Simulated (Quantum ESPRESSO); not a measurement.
## The (100) face of rock-salt TaN (12-atom slab): surface electronic structure

Wanted: the bands by layer, the work function or ionisation potential, and valence spectra of the (100) face of rock-salt TaN (12-atom slab). Spin–orbit coupling is left out of the bands unless a step names it.

Main program and level: Quantum ESPRESSO 7.5; DFT, PBEsol, plane waves, ultrasoft GBRV pseudopotentials, scalar-relativistic.

Report form: the programs' logs are mostly left out.

### 1. The structure

The cell holds 12 atoms: 6 N and 6 Ta. Cell: a = 3.082 Å, b = 4.358 Å, c = 23.895 Å, α = 90.0°, β = 90.0°, γ = 135.0°. It derives from TaN. How the cell was made: stoichiometric; both faces alike; atoms in the cell: 12. Regions: L1, 2 atoms (1 Ta and 1 N); L2, 2 atoms (1 Ta and 1 N); L3, 2 atoms (1 N and 1 Ta); mid, 2 atoms (1 N and 1 Ta); rest, 4 atoms (2 N and 2 Ta). Vacuum lies along c.

### 2. Relaxing the atoms

Levels and vacuum steps follow bond lengths, so the atoms are relaxed first. 4 atoms are held to stand for the bulk.

Contents of relax.in:

```
&control
  calculation = 'relax'
  prefix = 'pes'
  outdir = './tmp'
  pseudo_dir = './pp'
  tprnfor = .true.
  nstep = 45
  forc_conv_thr = 0.00117
/
&system
  ibrav = 0
  nat = 12
  ntyp = 3
  ecutwfc = 40.0
  ecutrho = 200.0
  occupations = 'smearing'
  nbnd = 66
  smearing = 'fd'
  degauss = 0.00147
  nspin = 2
  starting_magnetization(2) = -0.046
  starting_magnetization(3) = 0.046
/
&electrons
  conv_thr = 7.2e-08
  mixing_beta = 0.3
  electron_maxstep = 120
  mixing_mode = 'local-TF'
/
&ions
/
ATOMIC_SPECIES
N 14.0070 n_pbesol_v1.2.uspp.F.UPF
Ta 180.9479 ta_pbesol_v1.uspp.F.UPF
Ta1 180.9479 ta_pbesol_v1.uspp.F.UPF
CELL_PARAMETERS angstrom
 3.081571352 0.000000000 0.000000000
 -3.081571352 3.081571352 0.000000000
 0.000000000 0.000000000 23.895000000
ATOMIC_POSITIONS crystal
N 1.000000000 1.000000000 0.727976564
Ta 1.000000000 0.500000000 0.727976564
N 1.000000000 0.500000000 0.636785938
Ta 1.000000000 1.000000000 0.636785938
N 1.000000000 1.000000000 0.545595313 0 0 0
Ta 1.000000000 0.500000000 0.545595313 0 0 0
N 1.000000000 0.500000000 0.454404687 0 0 0
Ta 1.000000000 1.000000000 0.454404687 0 0 0
N 1.000000000 1.000000000 0.363214062
Ta 1.000000000 0.500000000 0.363214062
Ta1 1.000000000 1.000000000 0.272023436
N 1.000000000 0.500000000 0.272023436
K_POINTS automatic
10 10 1 0 0 0
```

Launch:

```sh
$ OMP_NUM_THREADS=1 mpirun -n 4 pw.x -nk 4 -in relax.in > relax.out
```

The job ended after 35 min (4 MPI ranks of Arm Neoverse V2, shared host; 2.3 h of CPU time).

Step by step:

```tsv
step	energy less that of the first step (eV)	largest force (eV/Å)
1	0.0000	2.1953
2	-0.3163	1.6379
3	-0.5621	1.1282
4	-0.6914	0.8968
5	-0.7383	0.9991
6	-0.7673	1.1530
7	-0.7711	1.1868
8	-0.7740	1.1793
9	-0.7774	1.1419
10	-0.7813	1.0421
11	-0.7819	1.0022
12	-0.7820	0.9908
13	-0.7820	0.9908
```

The atoms that moved most (Å):

```tsv
atom	dx	dy	dz	length
N1	0.000	0.000	0.250	0.250
N12	0.000	0.000	-0.250	0.250
Ta2	0.000	0.000	-0.106	0.106
Ta11	0.000	0.000	0.106	0.106
Ta4	0.000	0.000	0.089	0.089
Ta10	0.000	0.000	-0.089	0.089
```

This step gave:

```yaml
free_energy: -13223.0382 eV
fermi_energy: 10.63 eV
```

The relaxation ends 65 meV an atom lower, with a reported largest force of 0.99 eV/Å.

### 3. Self-consistent run

The self-consistent run comes first.

Contents of scf.in:

```
&control
  calculation = 'scf'
  prefix = 'pes'
  outdir = './tmp'
  pseudo_dir = './pp'
  tprnfor = .true.
/
&system
  ibrav = 0
  nat = 12
  ntyp = 3
  ecutwfc = 40.0
  ecutrho = 200.0
  occupations = 'smearing'
  nbnd = 66
  smearing = 'fd'
  degauss = 0.00147
  nspin = 2
  starting_magnetization(2) = -0.046
  starting_magnetization(3) = 0.046
/
&electrons
  conv_thr = 7.2e-08
  mixing_beta = 0.3
  electron_maxstep = 120
  mixing_mode = 'local-TF'
/
ATOMIC_SPECIES
N 14.0070 n_pbesol_v1.2.uspp.F.UPF
Ta 180.9479 ta_pbesol_v1.uspp.F.UPF
Ta1 180.9479 ta_pbesol_v1.uspp.F.UPF
CELL_PARAMETERS angstrom
 3.081571400 0.000000000 0.000000000
 -3.081571400 3.081571400 0.000000000
 0.000000000 0.000000000 23.895000740
ATOMIC_POSITIONS crystal
N 1.000000000 1.000000000 0.738442950
Ta 1.000000000 0.500000000 0.723554070
N 1.000000000 0.500000000 0.636682740
Ta 1.000000000 1.000000000 0.640500460
N 1.000000000 1.000000000 0.545595310
Ta 1.000000000 0.500000000 0.545595310
N 1.000000000 0.500000000 0.454404690
Ta 1.000000000 1.000000000 0.454404690
N 1.000000000 1.000000000 0.363317240
Ta 1.000000000 0.500000000 0.359499550
Ta1 1.000000000 1.000000000 0.276445920
N 1.000000000 0.500000000 0.261557060
K_POINTS automatic
12 12 1 0 0 0
```

Launch:

```sh
$ OMP_NUM_THREADS=1 mpirun -n 4 pw.x -nk 4 -in scf.in > scf.out
```

Wall time 4.7 min (4 MPI ranks); 19 min of CPU time.

Numbers from this step:

```
free energy : -13223.0281 eV
```

### 4. Planar potential and vacuum level

pp.x writes the bare plus Hartree potential and average.x takes its planar mean, whose flat part in the vacuum is the vacuum level.

Contents of pp.in:

```
&inputpp
  prefix = 'pes'
  outdir = './tmp'
  filplot = 'v.dat'
  plot_num = 11
/
```

Contents of average.in:

```
1
v.dat
1.0
400
3
3.779
```

Launch:

```sh
$ OMP_NUM_THREADS=1 pp.x -in pp.in > pp.out
$ OMP_NUM_THREADS=1 average.x < average.in > average.out
```

It took 2.9 s on 1 MPI rank.

Numbers from this step:

* work function, upper face: 3.195 eV
* work function, lower face: 3.195 eV

The planar mean, electrostatic potential oscillates, so the rows of the table below give means over windows of 2.18 Å about each position, cut where the curve ends. Its maxima inside the range that stand out by 2 % of the span (Å: eV): 7.6: -5.82, 9.7: -3.77, 11.9: -4.45, 14.2: -3.77, 16.3: -5.82. Its minima: 6.3: -16.4, 8.7: -17.2, 10.9: -17.2, 13.0: -17.2, 15.2: -17.2, 17.6: -16.4.

From the Fermi level. Planar mean, electrostatic potential against z; means over each step:

```tsv
z (Å)	planar mean, electrostatic potential (eV)
1.09	3.19
3.27	3.15
5.45	-4.23
7.63	-9.65
9.81	-9.68
11.99	-10.0
14.17	-9.68
16.35	-9.54
18.53	-3.56
20.71	3.16
22.89	3.19
```

### 5. Projected DOS and spectra

projwfc.x splits the states by atom and shell, which the spectra need, since each shell has its own cross section.

Contents of projwfc.in:

```
&projwfc
  prefix = 'pes'
  outdir = './tmp'
  filpdos = 'pes'
  ngauss = 0
  degauss = 0.00882
  DeltaE = 0.05
  Emin = -19.37
  Emax = 22.63
/
```

Launch:

```sh
$ OMP_NUM_THREADS=1 mpirun -n 4 projwfc.x -in projwfc.in > projwfc.out
```

Wall time 5.2 s (4 MPI ranks); 22 s of CPU time.

Numbers from this step:

```yaml
zero_of_energy: Fermi level
share_of_occupied_states_in_no_projected_shell: 0.0038 of the occupied states in the window
dos_at_the_fermi_level: 4.566 states/eV/cell
```

The DOS has structure finer than the step of the table below, so its rows give means over 0.5 eV, whole bins alone (the curve runs from -20.5 to 0.920 eV). Peaks (eV: height): total -16.88: 6.87, -6.98: 13.6, -6.18: 9.32, -5.28: 9.81; Ta 5d -6.98: 4.17, -6.18: 3.18, -4.98: 3.15, -0.68: 3.97; N 2p -8.28: 3.05, -6.98: 8.00, -6.18: 5.43, -5.28: 6.01; Ta 6p -17.28: 1.16, -16.88: 1.24, -15.48: 0.811, -6.98: 1.20; Ta 6s -17.28: 0.477, -9.48: 0.381, -8.98: 0.538, -8.28: 0.529.

The DOS by E, zero at the Fermi level; means over each step; values in states/eV/cell:

```tsv
E (eV)	total	Ta 5d	N 2p	Ta 6p	Ta 6s	N 2s
-19.5	0	0	0	0	0	0
-19.0	0.0306	3.2e-4	4.4e-5	0.00363	0.0130	0.0136
-18.5	0.417	0.00680	0.00121	0.0839	0.141	0.184
-18.0	0.992	0.0466	0.00373	0.261	0.220	0.460
-17.5	3.54	0.660	0.00800	0.639	0.318	1.91
-17.0	5.97	1.17	0.0125	1.01	0.270	3.49
-16.5	4.87	0.737	0.0127	0.934	0.208	2.97
-16.0	2.86	0.421	0.0168	0.515	0.155	1.75
-15.5	3.87	0.634	0.0268	0.622	0.122	2.47
-15.0	1.44	0.116	0.00923	0.321	0.0230	0.966
-14.5	0.0182	7.7e-4	9.9e-5	0.00459	1.4e-4	0.0126
-14.0	0	0	0	0	0	0
-13.5	0	0	0	0	0	0
-13.0	0	0	0	0	0	0
-12.5	0	0	0	0	0	0
-12.0	0	0	0	0	0	0
-11.5	0	0	0	0	0	0
-11.0	0	0	0	0	0	0
-10.5	0.0998	0.0363	0.0462	0.00164	0.0148	8.4e-4
-10.0	0.968	0.341	0.453	0.0229	0.136	0.0140
-9.5	2.31	0.759	1.12	0.0971	0.288	0.0479
-9.0	3.65	1.10	1.85	0.235	0.395	0.0719
-8.5	4.42	1.26	2.31	0.338	0.426	0.0905
-8.0	4.22	1.21	2.25	0.317	0.345	0.0901
-7.5	8.21	2.65	4.66	0.541	0.268	0.0751
-7.0	12.4	3.97	7.24	0.966	0.137	0.0825
-6.5	8.85	2.93	5.16	0.539	0.118	0.0830
-6.0	8.82	2.92	5.20	0.505	0.0735	0.0977
-5.5	8.21	2.58	4.90	0.570	0.0521	0.0816
-5.0	7.70	2.62	4.46	0.485	0.0577	0.0415
-4.5	1.89	0.720	1.07	0.0646	0.00998	0.00977
-4.0	1.08	0.456	0.566	0.0306	0.00557	0.0134
-3.5	1.77	0.868	0.820	0.0426	0.00826	0.0109
-3.0	2.26	1.48	0.694	0.0264	0.0153	0.0163
-2.5	2.06	1.42	0.565	0.0224	0.0168	0.0157
-2.0	3.20	2.31	0.744	0.0473	0.0339	0.0298
-1.5	3.17	2.37	0.633	0.0640	0.0293	0.0301
-1.0	4.44	3.31	0.874	0.111	0.0460	0.0455
-0.5	4.33	3.28	0.719	0.146	0.0567	0.0616
0.0	4.58	3.48	0.656	0.204	0.0871	0.0813
0.5	5.36	4.16	0.627	0.272	0.0963	0.124
```

Sums over each group's atoms; a table of it gives point samples, which can step over narrow peaks. DOS of the group against E, zero at the Fermi level; 7 of 25 lines; values in states/eV:

```tsv
E (eV)	other layers: N 2p	other layers: Ta 5d	layer 2: Ta 5d	middle: N 2p	layer 3: N 2p	layer 1: N 2p	layer 3: Ta 5d
-19	4.4e-6	6.2e-5	3.2e-5	3.0e-6	3.0e-6	0	0
-18	7.9e-4	0.0154	0.0109	6.6e-4	6.6e-4	1.3e-4	0.00253
-17	0.00310	0.283	0.227	0.00264	0.00264	4.1e-4	0.305
-16	0.00625	0.156	0.0343	4.1e-4	4.1e-4	0.00584	0.0107
-15	0.00503	0.0556	0.0171	2.4e-4	2.4e-4	0.00499	8.6e-4
-14	0	0	0	0	0	0	0
-13	0	0	0	0	0	0	0
-12	0	0	0	0	0	0	0
-11	0	0	0	0	0	0	0
-10	0.137	0.0913	0.0666	0.135	0.135	0.00640	0.114
-9	0.577	0.340	0.250	0.456	0.456	0.0308	0.270
-8	0.672	0.333	0.207	0.310	0.310	0.197	0.195
-7	1.95	0.994	0.639	1.84	1.84	0.305	1.05
-6	1.79	1.19	0.476	0.833	0.833	1.10	0.298
-5	2.14	1.22	0.394	0.347	0.347	1.91	0.224
-4	0.170	0.125	0.0571	0.0747	0.0747	0.145	0.0900
-3	0.172	0.448	0.274	0.0821	0.0821	0.117	0.193
-2	0.282	0.862	0.505	0.113	0.113	0.174	0.348
-1	0.293	1.03	0.530	0.139	0.139	0.143	0.520
0	0.198	1.09	0.577	0.134	0.134	0.130	0.616
```

This run's widths, added to any smearing of the DOS itself: Gaussian 0.45 eV, Lorentzian 0.2 eV plus 0.05 an eV of depth. The intensity by binding energy, zero at the Fermi level; values in % of the maximum within 13 eV:

```tsv
binding energy (eV)	21.2 eV	150 eV	1253.6 eV	1486.7 eV	8047.8 eV
-1	2.34	1.40	3.47	3.49	3.42
0	30.5	11.9	50.3	50.8	50.1
1	58.5	23.0	93.2	94.0	92.0
2	41.5	19.1	63.3	63.8	62.4
3	31.9	19.3	43.5	43.8	42.6
4	24.7	23.1	25.5	25.4	24.5
5	80.9	85.0	71.7	71.3	68.2
6	93.8	90.4	87.4	87.0	84.0
7	98.2	82.5	99.0	99.0	99.3
8	49.7	44.2	51.6	51.6	54.8
9	31.0	26.7	34.6	34.6	38.4
10	12.4	11.0	15.0	15.0	16.7
11	3.45	4.45	4.83	4.76	4.90
12	-	4.00	3.43	3.31	3.14
13	-	5.61	3.97	3.75	3.28
14	-	12.6	7.40	6.85	5.55
15	-	51.0	26.2	24.0	18.4
16	-	73.1	46.4	42.9	34.4
17	-	60.3	53.6	50.1	42.6
18	-	25.3	22.5	21.1	19.4
19	-	8.40	7.11	6.65	6.28
20	-	3.78	3.13	2.93	2.66
```

Maxima picked by a test of local sharpness, so broad peaks and shoulders can be missing; peaks within 0.45 eV of a curve's cut are left out. Valence peaks, by row:

```tsv
photon energy (eV)	binding energy (eV)	height (% of the maximum within 13 eV)	main shell	its share (%)
21.2	6.855	100	N 2p	50.97
21.2	0.805	60.27	Ta 5d	85.89
150	15.71	76.61	N 2s	96.69
150	6.755	85.29	N 2p	86.64
150	5.355	100	N 2p	88.71
150	0.855	23.28	N 2p	57.53
1254	16.8	55.1	N 2s	61.75
1254	6.905	100	Ta 5d	91.34
1254	0.755	96.84	Ta 5d	97.8
1487	16.8	51.43	N 2s	58.2
1487	6.905	100	Ta 5d	92.64
1487	0.755	97.71	Ta 5d	98.09
8048	16.86	43.33	Ta 5d	43.53
8048	6.905	100	Ta 5d	91.21
8048	0.755	95.73	Ta 5d	97.62
```

The intensity has structure finer than the step of the table below, so its rows give means over 1 eV, whole bins alone (the curve runs from -20.5 to 1.42 eV). Peaks (eV: height): N K -6.9: 99.9; N K, E along x -6.9: 108; N K, E along y -6.9: 108; N K, E along z -7.1: 85.5, -5.3: 97.1; Ta L-beta5 -6.0: 100.0.

Shapes are the site's partial DOS without matrix elements, which overweights lines from ligand s bands. Table of intensity by emission energy less the core level's binding energy, zero at the Fermi level; means over each step; values in % of the unpolarised maximum:

```tsv
emission energy less the core level's binding energy (eV)	N K	N K, E along x	N K, E along y	N K, E along z	Ta L-beta5
-19	0.209	0.209	0.209	0.208	14.6
-18	0.296	0.296	0.296	0.296	18.4
-17	0.428	0.407	0.407	0.471	21.6
-16	0.566	0.450	0.450	0.798	23.0
-15	0.591	0.492	0.492	0.787	23.1
-14	0.613	0.604	0.604	0.631	23.4
-13	0.838	0.852	0.852	0.810	25.5
-12	1.32	1.36	1.36	1.25	30.3
-11	2.81	2.95	2.95	2.54	38.7
-10	11.0	11.8	11.8	9.36	51.0
-9	28.6	29.4	29.4	27.0	66.6
-8	48.3	47.5	47.5	49.9	82.8
-7	91.1	96.6	96.6	80.1	95.3
-6	80.1	81.7	81.7	76.8	99.7
-5	60.3	54.9	54.9	71.3	96.6
-4	17.4	17.5	17.5	17.4	91.8
-3	14.0	14.3	14.3	13.5	89.9
-2	11.8	11.3	11.3	12.6	89.2
-1	14.3	14.9	14.9	13.1	83.7
0	6.21	5.76	5.76	7.03	69.5
```

Shapes are the site's partial DOS without matrix elements, which overweights lines from ligand s bands. Emission peaks, by row:

```tsv
line	energy (eV)	height (%)
N K	-6.905	100
N K	-6.055	81.13
N K	-5.305	78.76
N K	-3.405	15.81
N K	-2.805	14.35
N K	-1.955	13.43
N K, E along x	-6.855	108.6
N K, E along x	-3.355	16.68
N K, E along x	-1.955	12.53
N K, E along x	-1.205	16.01
N K, E along x	-0.655	15.9
N K, E along y	-6.855	108.6
N K, E along y	-3.355	16.68
N K, E along y	-1.955	12.53
N K, E along y	-1.205	16.01
N K, E along y	-0.655	15.9
N K, E along z	-7.105	85.54
N K, E along z	-5.305	97.27
N K, E along z	-2.755	15.65
N K, E along z	-1.905	15.41
N K, E along z	-0.955	14.9
N K, E along z	-0.155	12.57
Ta L-beta5	-6.005	100
```

Recipe: projected DOS times atomic cross section and asymmetry factor (unpolarised light, 54.7° from the beam), occupied states only, Fermi edge at 20 K, a Lorentzian width of 0.2 eV growing by 0.05 eV per eV of binding energy, and a resolution of 0.45 eV. Each atom is damped by exp[−depth/(λ cos θ)], θ = 60° from the normal, λ from the universal curve. The files freeze Ta 4f, so the spectra stop above those lines. Curves are cut 10 eV under the photon energy, above any shell that the free atom's threshold puts out of reach, or at the lower edge of the window: 11.2 eV at 21.2 eV, 20.5 eV at 150 eV, 20.5 eV at 1253.6 eV, 20.5 eV at 1486.7 eV and 20.5 eV at 8047.8 eV. Matrix elements of the solid and inelastic losses aren't modelled, nor non-dipole terms, which matter above 3 keV.

Share of each shell in the spectrum's area (%), by photon energy:

```tsv
shell	21.2 eV	150 eV	1253.6 eV	1486.7 eV	8047.8 eV
N 2s	0.0	38.4	15.0	13.3	7.4
N 2p	41.2	52.7	2.6	2.0	0.2
Ta 6s	0.0	0.5	1.3	1.4	5.4
Ta 6p	0.3	0.3	1.2	1.3	4.0
Ta 5d	58.4	8.2	79.9	82.0	83.1
```

Cross sections used, in Mb an electron:

```tsv
shell	21.2 eV	150 eV	1253.6 eV	1486.7 eV	8047.8 eV
N 2s	-	0.12	9.1e-4	5.8e-4	4.1e-6
N 2p	3.1	0.053	5.1e-5	2.8e-5	3.6e-8
Ta 6s	0.025	0.0056	3.0e-4	2.3e-4	1.1e-5
Ta 6p	0.22	0.0016	1.1e-4	8.8e-5	3.4e-6
Ta 5d	5.2	0.0093	0.0017	0.0012	1.6e-5
```

At the Fermi level the DOS is 4.57 states/eV a cell, and on the broadened curves Ta 5d holds 76 % of the total there.

(Part 1 of 2 ends here.)

[Logs are printed without paths, hosts, clocks, repeated set-up lines and the standing remarks that a program may print on its own settings, such as how far it seeks lower states.]

[Hosts, paths, dates, database ids (printed as entryN), source tags and the programs' standing remarks are cut or masked in the printed files.]

[Maps of the electrostatic potential energy from the unnamed code leave out the sawtooth potential of an applied field or a dipole correction, so their vacuum need not be flat; work functions include it.]
